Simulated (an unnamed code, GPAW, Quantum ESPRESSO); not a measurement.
# Angle-resolved view of monolayer VO2F, part 3 of 10

Aim: the bands that angle-resolved photoemission would see on monolayer VO2F, and the vacuum level.

unnamed code, Quantum ESPRESSO 7.5 and GPAW 26.7.0; DFT, PBEsol+U, plane-wave PAW, default files, scalar-relativistic (the session's first sound run).

So far, gap on the k-mesh (eV): step 3 (relaxation) 2.64.

### 4. Bands by layer

The main run: bands along the zone's path, the projected DOS and the planar potential.

Contents of input.yaml:

```yaml
crystal:
  lattice:
    - [3.1284761709, 0.0, 0.0]
    - [0.0, 4.1319995265, 0.0]
    - [0.0, 0.0, 17.453189806]
  atoms:
    - { symbol: F, position: [0.5, 0.6342053725, 0.5688416885] }
    - { symbol: O, position: [0.5, 0.1557850219, 0.4725691866] }
    - { symbol: V, position: [0.5, 0.5406862824, 0.472814769], spin: 2.0 }
    - { symbol: O, position: [0.0, 0.6425427812, 0.4299652369] }
magnetization:
  spin_polarized: true
kpoints:
  mp_grid: { grid: [8, 6, 1] }
scf:
  occupations: { method: fermi_dirac, width: 0.02 }
  n_extra_bands: 8
hamiltonian:
  xc: pbesol
  pseudopotentials: { kind: paw }
  hubbard: [{ species: V, l: d, u_eff: 3.25 }]
output:
  forces: true
  write_potential: true
  volumetric_format: []
  efg: { contact_densities: true }
  dos:
    projected: true
    de: 0.05
    e_range: [-30, 12]
    method: { smearing: { sigma: 0.12, scheme: gaussian } }
  eigenstates:
    kpoints:
      - [0.5, 0.0, 0.0]
      - [0.46428571, 0.0, 0.0]
      - [0.42857143, 0.0, 0.0]
      - [0.39285714, 0.0, 0.0]
      - [0.35714286, 0.0, 0.0]
      - [0.32142857, 0.0, 0.0]
      # [... 40 more points ...]
      - [0.5, 0.1, 0.0]
      - [0.5, 0.05, 0.0]
    e_range: [-8.0, 6.0]
    unfold:
      supercell_matrix: [[1, 0, 0], [0, 1, 0], [0, 0, 1]]
      layers:
        axis: 3
        edges: [0.20078, 0.401317, 0.465026, 0.533781, 0.597489, 0.798026]
efield:
  axis: 3
  dipole_correction: true
```

The run is started by

```console
> dft run input.yaml --threads 4 --pin off --max-ram 12288MiB --backend cpu --events-out ev --progress --plain --runs-dir out
```

Numbers of over 12 decimals in the logs are rounded to 6 here.

Output:

```text
[...]
Crystal: 4 atoms, lattice volume = 225.615 Å³
Basis set: ecut = 420 eV, 4409 PW (Γ), exchange–correlation on 48×60×240 points (8 copies of the dense FFT grid, shifted against one another)
Bands: 24, of which v1, the nominal top of the filled ones, is band 16 counted from 1 (15 counted from 0)
Symmetry: 2 space group operations
k-points: 20 of 48 (time reversal used)
[...]
Starting moments: Σ|m| = 2 μB on 1 of 4 sites
[...]
SCF iter   1: F=—  HF=-4809.936198 eV  |F-HF|=—  |Δ(HF+E_count)|=         —  Δρ=7.80e-2 (↑7.80e-2 ↓4.75e-2)  dr2=2.70e1  dr2_m=2.65e0  M=0.000 μB ∫|m|=0.611 μB  β_m=0.30  ethr=3.10e-3  p=-0.000 e·Å  D=-3.22e-7 V/Å  ΔV_dip=0.00 eV  dr2_dipole=3.07e-3  V_vac-E_F(+/−)=9.00/9.00 eV  ⟨swp⟩=6.3  Hψ=4605  notcnv=0  defer=1
[...]
SCF iter  22: F=-4805.573306 eV  HF=-4805.573306 eV  |F-HF|=1.20e-10  |Δ(HF+E_count)|=  8.19e-11  Δρ=2.03e-7 (↑2.03e-7 ↓1.19e-7)  dr2=1.53e-10  dr2_m=2.31e-11  M=0.000 μB ∫|m|=0.000 μB  ethr=2.94e-12  p=-0.093 e·Å  D=-7.46e-2 V/Å  ΔV_dip=1.30 eV  dr2_dipole=3.00e-12  V_vac-E_F(+/−)=7.52/6.22 eV  ⟨swp⟩=5.6  Hψ=4158  notcnv=0
SCF 1 converged in 22 iterations: F = -4805.573306 eV  dr2 = 1.53e-10
[...]
NSCF: frozen V_eff on 48 k-points
efield: sawtooth ramp at fractional position 0.9494 (kept from the solve that this one continues, or follows in the run), width 0.1000; the density the first Hamiltonian is built on has a dipole p = -0.093 e·Å; the dipole correction subtracts the counter field D = -7.46e-2 V/Å, which shifts the + side's vacuum level by +1.30 eV against the − side's; the planar-averaged density in the ramp window peaks in size at 1.0e-6 e/Å³
SCF converged after 22 iterations
Magnetization: 0.0000 μB (16.0000 up, 16.0000 down)
Absolute magnetization: 0.0000 μB (∫|ρ↑−ρ↓|, with the PAW one-centre terms)
[...]
Per-site moments (μB) at R_I (Å): [(-3.141501781521601e-7, 0.709478), (4.902003401160621e-7, 0.656047), (-1.450221852108095e-6, 0.656047), (1.1867498094062026e-6, 0.735971)]
Free energy (F): -4805.573306 eV
[...]
Internal energy: -4805.573306 eV  (E = F + TS)
E sigma→0 (E₀):  -4805.573306 eV
Fermi energy:    -4.231324 eV
Dipole field:    D = -0.074583 V/Å  (p = -0.092993 e·Å, saw-weighted, corrected)
Work function:   Φ+ = 7.5197 eV   Φ− = 6.2180 eV
[...]
--- Forces (eV/Å), atoms counted from 1 ---
  atom   1  F      0.00000000    -0.00095432     0.00239043
  atom   2  O      0.00000000    -0.02902800    -0.00137438
  atom   3  V      0.00000000     0.03317363    -0.00443145
  atom   4  O      0.00000000    -0.00319483     0.00341788
  max |Σ_I F_I| component: 3.53e-6 eV/Å
--- PAW observables at the nuclei: V_zz in 10²¹ V/m², potentials from the cell's mean, atoms counted from 1 ---
  atom   1  F  V_zz =    +7.613658   η = 0.7364   by run symmetry: allowed
            electrostatic potential = -726.166074 V   contact ρ = 3111.819405 e/Å³   contact ρ_s (e/Å³): all electrons -0.000007, valence -0.000009
  atom   2  O  V_zz =    +0.313845   η = 0.9170   by run symmetry: allowed
[...]
atom   3  V  V_zz =    +5.104554   η = 0.0797   by run symmetry: allowed
[...]
atom   4  O  V_zz =    -5.061618   η = 0.5696   by run symmetry: allowed
[...]
--- Band table (eV; the first three rows and the last of 40) ---
  k-point 0 ↑: bands = [... 12 lower, -7.9022, -7.2027, -6.7583, -6.5360, -2.5167, -2.0060, -0.3734, -0.0504, ... 4 higher]
  k-point 1 ↑: bands = [... 12 lower, -7.9400, -7.0660, -6.7563, -6.3205, -2.4056, -1.9502, -0.3259, 0.1608, ... 4 higher]
  k-point 2 ↑: bands = [... 12 lower, -7.9936, -7.0050, -6.7527, -6.0267, -2.1801, -1.8364, -0.2855, 0.2428, ... 4 higher]
  k-point 19 ↓: bands = [... 12 lower, -8.3033, -6.7858, -6.5537, -5.6718, -2.6212, -2.5426, -1.4254, -1.0494, ... 4 higher]
Occupation matrices written to <dir>
```

Elapsed: 26 s, on 4 threads of Arm Neoverse V1, shared host; peak memory 0.75 GiB; 99 s of CPU time.

This step gave:

```yaml
free_energy: -4805.5733 eV
fermi_energy: -4.231 eV
zero_of_energy: valence-band maximum
share_of_occupied_states_in_no_projected_shell: 0.0044 of the occupied states in the window
```

A(k,E), total, spin up over k along the path and E. Zero: valence-band maximum.

Ten even steps from '0' (0.04 eV⁻¹) to '9' (4.03 eV⁻¹), each cell a mean:
```
555453100000000001354333333345
543320000000111111123444444455
114443333334455555665311111000
344444333333211111113566655433
431000000000000000000011123344
000000000000000000000000000000
000000000000000000000000000000
000000000000000000000000000000
000000000000000000000000000000
000000000000011123333333210000
100001111113333321101111233211
665444456654444333333455565666
999877665554444443223322223589
112454444432211124652100012321
334557865666666665323333332122
666665566664222223444444446776
875332234457866666678899998888
445556655556789998888888775444
000000000000011111111111000000
000000000000000000000000000000
000000000000000000000000000000
000000000000000000000000000000
```
Columns: k along the path (Å⁻¹) from 0 to 3.53; rows upwards: E (eV) from -6.37 to 4.82.

A(k,E), total, spin dn over k along the path and E. Zero: valence-band maximum.

Ten even steps from '_' (0.04 eV⁻¹) to '@' (4.03 eV⁻¹), each cell a mean:
```
++++++==++--..____________________..--++==--------------==++
++==----::______________..............::--==============++++
....======------------====++++++++++****++--..........______
--==========------------::..............--++******++++==----
==--..______________________________________......::----====
____________________________________________________________
____________________________________________________________
____________________________________________________________
____________________________________________________________
__________________________......::--------------::..________
..________............----------::....__........::----::....
****++========++****++========------------==++++++**++******
@@@@@@%%####****++++++============--::::----::::::::--++%%@@
....::==++==========--::::......::==**++::..______..::--::..
----==++++##%%**++****************++--::------------::..::::
**********++++********==::::::::::--================**####**
%%##++----::::--====++##%%************##%%%%@@@@@@@@%%%%%%%%
====++++++****++++++++**##%%@@@@@@%%%%%%%%%%%%%%####++======
__________________________......................____________
____________________________________________________________
____________________________________________________________
____________________________________________________________
```
Columns: k along the path (Å⁻¹) from 0 to 3.53; rows upwards: E (eV) from -6.37 to 4.82.

A(k,E), top over k along the path and E. Zero: valence-band maximum.

Values in eV⁻¹, 12 rows by 16 columns, each cell a mean:
```
0.044 0.038 0.029 0.012 0.010 0.009 0.008 0.007 0.007 0.012 0.028 0.030 0.030 0.033 0.038 0.044
0.013 0.023 0.020 0.019 0.020 0.020 0.017 0.014 0.014 0.015 0.020 0.023 0.017 0.014 0.011 0.010
0.016 0.008 0.004 0.005 0.005 0.004 0.003 0.002 0.002 0.002 0.003 0.007 0.016 0.018 0.019 0.018
0.002 0.002 0.002 0.002 0.002 0.002 0.002 0.002 0.002 0.002 0.002 0.002 0.002 0.002 0.002 0.002
0.002 0.002 0.002 0.002 0.002 0.002 0.002 0.003 0.003 0.003 0.003 0.003 0.003 0.003 0.002 0.002
0.005 0.005 0.005 0.006 0.006 0.007 0.010 0.012 0.012 0.009 0.010 0.012 0.013 0.011 0.008 0.005
0.048 0.046 0.041 0.040 0.038 0.041 0.047 0.053 0.054 0.049 0.048 0.050 0.047 0.046 0.046 0.048
0.023 0.030 0.050 0.067 0.076 0.078 0.075 0.073 0.072 0.069 0.055 0.030 0.021 0.026 0.025 0.022
0.129 0.134 0.124 0.112 0.110 0.104 0.091 0.074 0.072 0.086 0.100 0.111 0.122 0.124 0.122 0.125
0.251 0.241 0.238 0.232 0.225 0.226 0.236 0.249 0.252 0.250 0.250 0.259 0.257 0.252 0.255 0.256
0.014 0.015 0.016 0.016 0.017 0.017 0.018 0.018 0.018 0.017 0.016 0.015 0.014 0.014 0.014 0.014
0.004 0.004 0.004 0.004 0.004 0.005 0.005 0.005 0.005 0.004 0.004 0.004 0.004 0.004 0.004 0.004
```
Columns: k along the path (Å⁻¹) from 0 to 3.53; rows upwards: E (eV) from -6.37 to 4.82.

A(k,E), middle over k along the path and E. Zero: valence-band maximum.

Ten even steps from '_' (0.02 eV⁻¹) to '@' (2.94 eV⁻¹), each cell a mean:
```
%%%%##**##==........____________....++##++++++++++++++++**%%
##**++**--................::::::::::::--****************##%%
..::****++++++++++++++**##%%%%%%%%@@@@%%##++::::............
++****++++++**********++==::..........::==**%%%%%%%%##**++++
**==::..____........______________________..::::::--==++****
____________________________________________________________
____________________________________________________________
____________________________________________________________
____________________________________________________________
______________________________....::::----::::::::..________
________..............::::::::::....____..........::--::..__
++++++========**######**++++++==--------------==========++++
@@@@@@@@@@@@@@%%******++==========::....::::........::==%%@@
....::==++========--::............--==--..________..::==::..
::--======++++==--======------------::::::::::::------....::
++++==--------========--::........::----------------++****++
==----::......::::::--****============++**##########**++====
::::::------------------++######################**++==::::::
__________________________....::::..........________________
____________________________________________________________
____________________________________________________________
____________________________________________________________
```
Columns: k along the path (Å⁻¹) from 0 to 3.53; rows upwards: E (eV) from -6.37 to 4.82.

A(k,E), bottom over k along the path and E. Zero: valence-band maximum.

Ten even steps from '_' (0.002 eV⁻¹) to '@' (0.516 eV⁻¹), each cell a mean:
```
..::::::::..________________________..::....................
::....____________________________________............::::::
____......................______....::::....________________
__....::....____________________________..::::::::::......__
::....____________________________________________........::
____________________________________________________________
____________________________________________________________
____________________________________________________________
____________________________________________________________
________________________________....................________
..__________________..::::........__________......::::::....
##**--::::::::::----::....................--**%%%%%%########
##%%@@++::............................--##%%**======++**####
__..::####--::........________....--####--..________......__
____..::==%%**--::::==++++******##**--........____..________
..........::==**##**++--::::::::::::::::......____..........
::::....__....::------====--------::::::..::::::::::::::::::
....::::::::::::::::::::::--------::::::::::::::::::::......
____________________________________________________________
____________________________________________________________
____________________________________________________________
____________________________________________________________
```
Columns: k along the path (Å⁻¹) from 0 to 3.53; rows upwards: E (eV) from -6.37 to 4.82.

Peaks of A(k,E) at the labelled points: for each region the eleven nearest the zero at most, each over 6 % of that point's highest, and the highest may be left out; weight and spread sum the levels within three half widths or 0.3 eV, so near peaks share levels. Peaks of the spectral function, the first 40 of 112 rows:

```csv
point,weight on,E (eV),A (1/eV),weight near the peak,rms spread of levels (eV)
X,total,-3.69,9.919,6,0.124
X,total,-2.93,8.452,4,0.042
X,total,-1.39,11.25,8,0.189
X,total,-1.03,6.042,6,0.172
X,total,2.67,5.464,4,0.131
X,total,2.89,5.497,4,0.131
X,total,4.29,8.838,4,0.018
X,total,4.77,5.054,2,0
X,top,-3.91,0.458,0.347,0.132
X,top,-3.69,0.474,0.347,0.132
X,top,-2.89,0.15,0.061,0.021
X,top,-1.37,0.108,0.052,0.054
X,top,2.89,0.036,0.023,0.128
X,top,4.27,0.091,0.042,0.009
X,top,4.77,0.036,0.013,0
X,middle,-3.67,1.865,1.104,0.126
X,middle,-2.95,2.89,1.366,0.037
X,middle,-1.41,4.243,2.822,0.16
X,middle,2.67,2.937,2.115,0.131
X,middle,2.89,2.844,2.115,0.131
X,middle,4.29,4.753,2.15,0.018
X,middle,4.77,2.823,1.127,0
X,bottom,-3.91,0.166,0.132,0.131
X,bottom,-3.69,0.199,0.132,0.131
X,bottom,-2.95,0.103,0.042,0.034
X,bottom,-1.39,0.644,0.509,0.201
X,bottom,-1.01,0.54,0.471,0.192
X,bottom,2.65,0.174,0.093,0.102
X,bottom,4.29,0.269,0.125,0.018
X,bottom,4.75,0.076,0.079,0.216
Γ,total,-3.93,7.257,4,0.074
Γ,total,-3.21,6.289,4,0.116
Γ,total,-3.03,6.323,4,0.116
Γ,total,-2.35,9.19,4,0.004
Γ,total,-1.63,5.38,4,0.222
Γ,total,-1.17,6.304,4,0.111
Γ,total,-1.01,6.099,4,0.111
Γ,total,3.05,4.669,2,0
Γ,total,3.55,4.695,2,0
Γ,top,-4.01,0.54,0.254,0.022
```

The DOS has structure finer than the step of the table below, so its rows give means over 1 eV, whole bins alone (the curve runs from -23.2 to 8.00 eV). Peaks (eV: height): total -21.3: 8.44, -15.7: 7.28, -4.0: 12.2, -1.2: 6.05; O 2p -4.0: 3.88, -2.7: 2.42, -1.2: 4.06, -0.2: 2.25; F 2p -3.9: 4.99, -3.1: 2.52, -2.4: 1.92, -1.2: 1.32; V 3d -4.0: 3.11, 3.4: 4.17, 4.6: 2.71, 5.3: 2.30; V 4p* -15.7: 0.161, -4.0: 0.117, 3.4: 0.145, 7.4: 0.358.

* holds the states left over by the projection beside any projected weight of its own. DOS against E, zero at the valence-band maximum; means over each step; 7 of 8 lines; values in states/eV/cell:

```csv
E (eV),total,O 2p,F 2p,V 3d,V 4p*,O 2s,V 4s
-22,0.0538,5.5e-5,2.3e-4,0.00151,7.1e-4,2.2e-5,0.00180
-21,1.95,0.00182,0.00841,0.0557,0.0256,7.1e-4,0.0563
-20,0,0,0,0,0,0,0
-19,0,0,0,0,0,0,0
-18,0,0,0,0,0,0,0
-17,0.885,0.00658,2.9e-4,0.0450,0.00794,0.719,0.102
-16,2.99,0.0152,0.00111,0.221,0.0630,2.59,0.0889
-15,0.128,5.0e-4,8.7e-5,0.00726,0.00299,0.114,0.00236
-14,0,0,0,0,0,0,0
-13,0,0,0,0,0,0,0
-12,0,0,0,0,0,0,0
-11,0,0,0,0,0,0,0
-10,0,0,0,0,0,0,0
-9,0,0,0,0,0,0,0
-8,0,0,0,0,0,0,0
-7,0,0,0,0,0,0,0
-6,0,0,0,0,0,0,0
-5,0.00155,7.6e-4,2.4e-4,5.1e-4,1.3e-5,2.1e-5,6.4e-6
-4,5.76,1.96,2.18,1.43,0.0516,0.0225,0.0643
-3,4.52,1.84,1.79,0.787,0.0529,0.0377,0.0127
-2,3.15,1.95,0.760,0.335,0.0482,0.0505,0.0106
-1,3.59,2.61,0.621,0.288,0.0372,0.0229,0.00396
0,0.985,0.886,0.0365,0.0458,0.00752,0.00747,0.00145
1,0,0,0,0,0,0,0
2,0.00396,3.2e-4,2.3e-4,0.00332,7.4e-5,1.5e-5,0
3,2.82,0.457,0.190,2.07,0.0615,0.0393,0.00292
4,2.36,0.603,0.104,1.55,0.0745,0.0223,0.00671
5,3.03,0.730,0.207,1.91,0.0896,0.0523,0.00981
6,1.46,0.470,0.0278,0.810,0.0568,0.0470,0.0399
7,0.674,0.118,0.00817,0.181,0.163,0.0404,0.157
```

[end of part 3 of 10]

[Logs are printed without paths, hosts, clocks, repeated set-up lines and the standing remarks that a program may print on its own settings, such as how far it seeks lower states.]

[Hosts, paths, dates, database ids (printed as entryN), source tags and the programs' standing remarks are cut or masked in the printed files.]

[Maps of the electrostatic potential energy from the unnamed code leave out the sawtooth potential of an applied field or a dipole correction, so their vacuum need not be flat; work functions include it.]
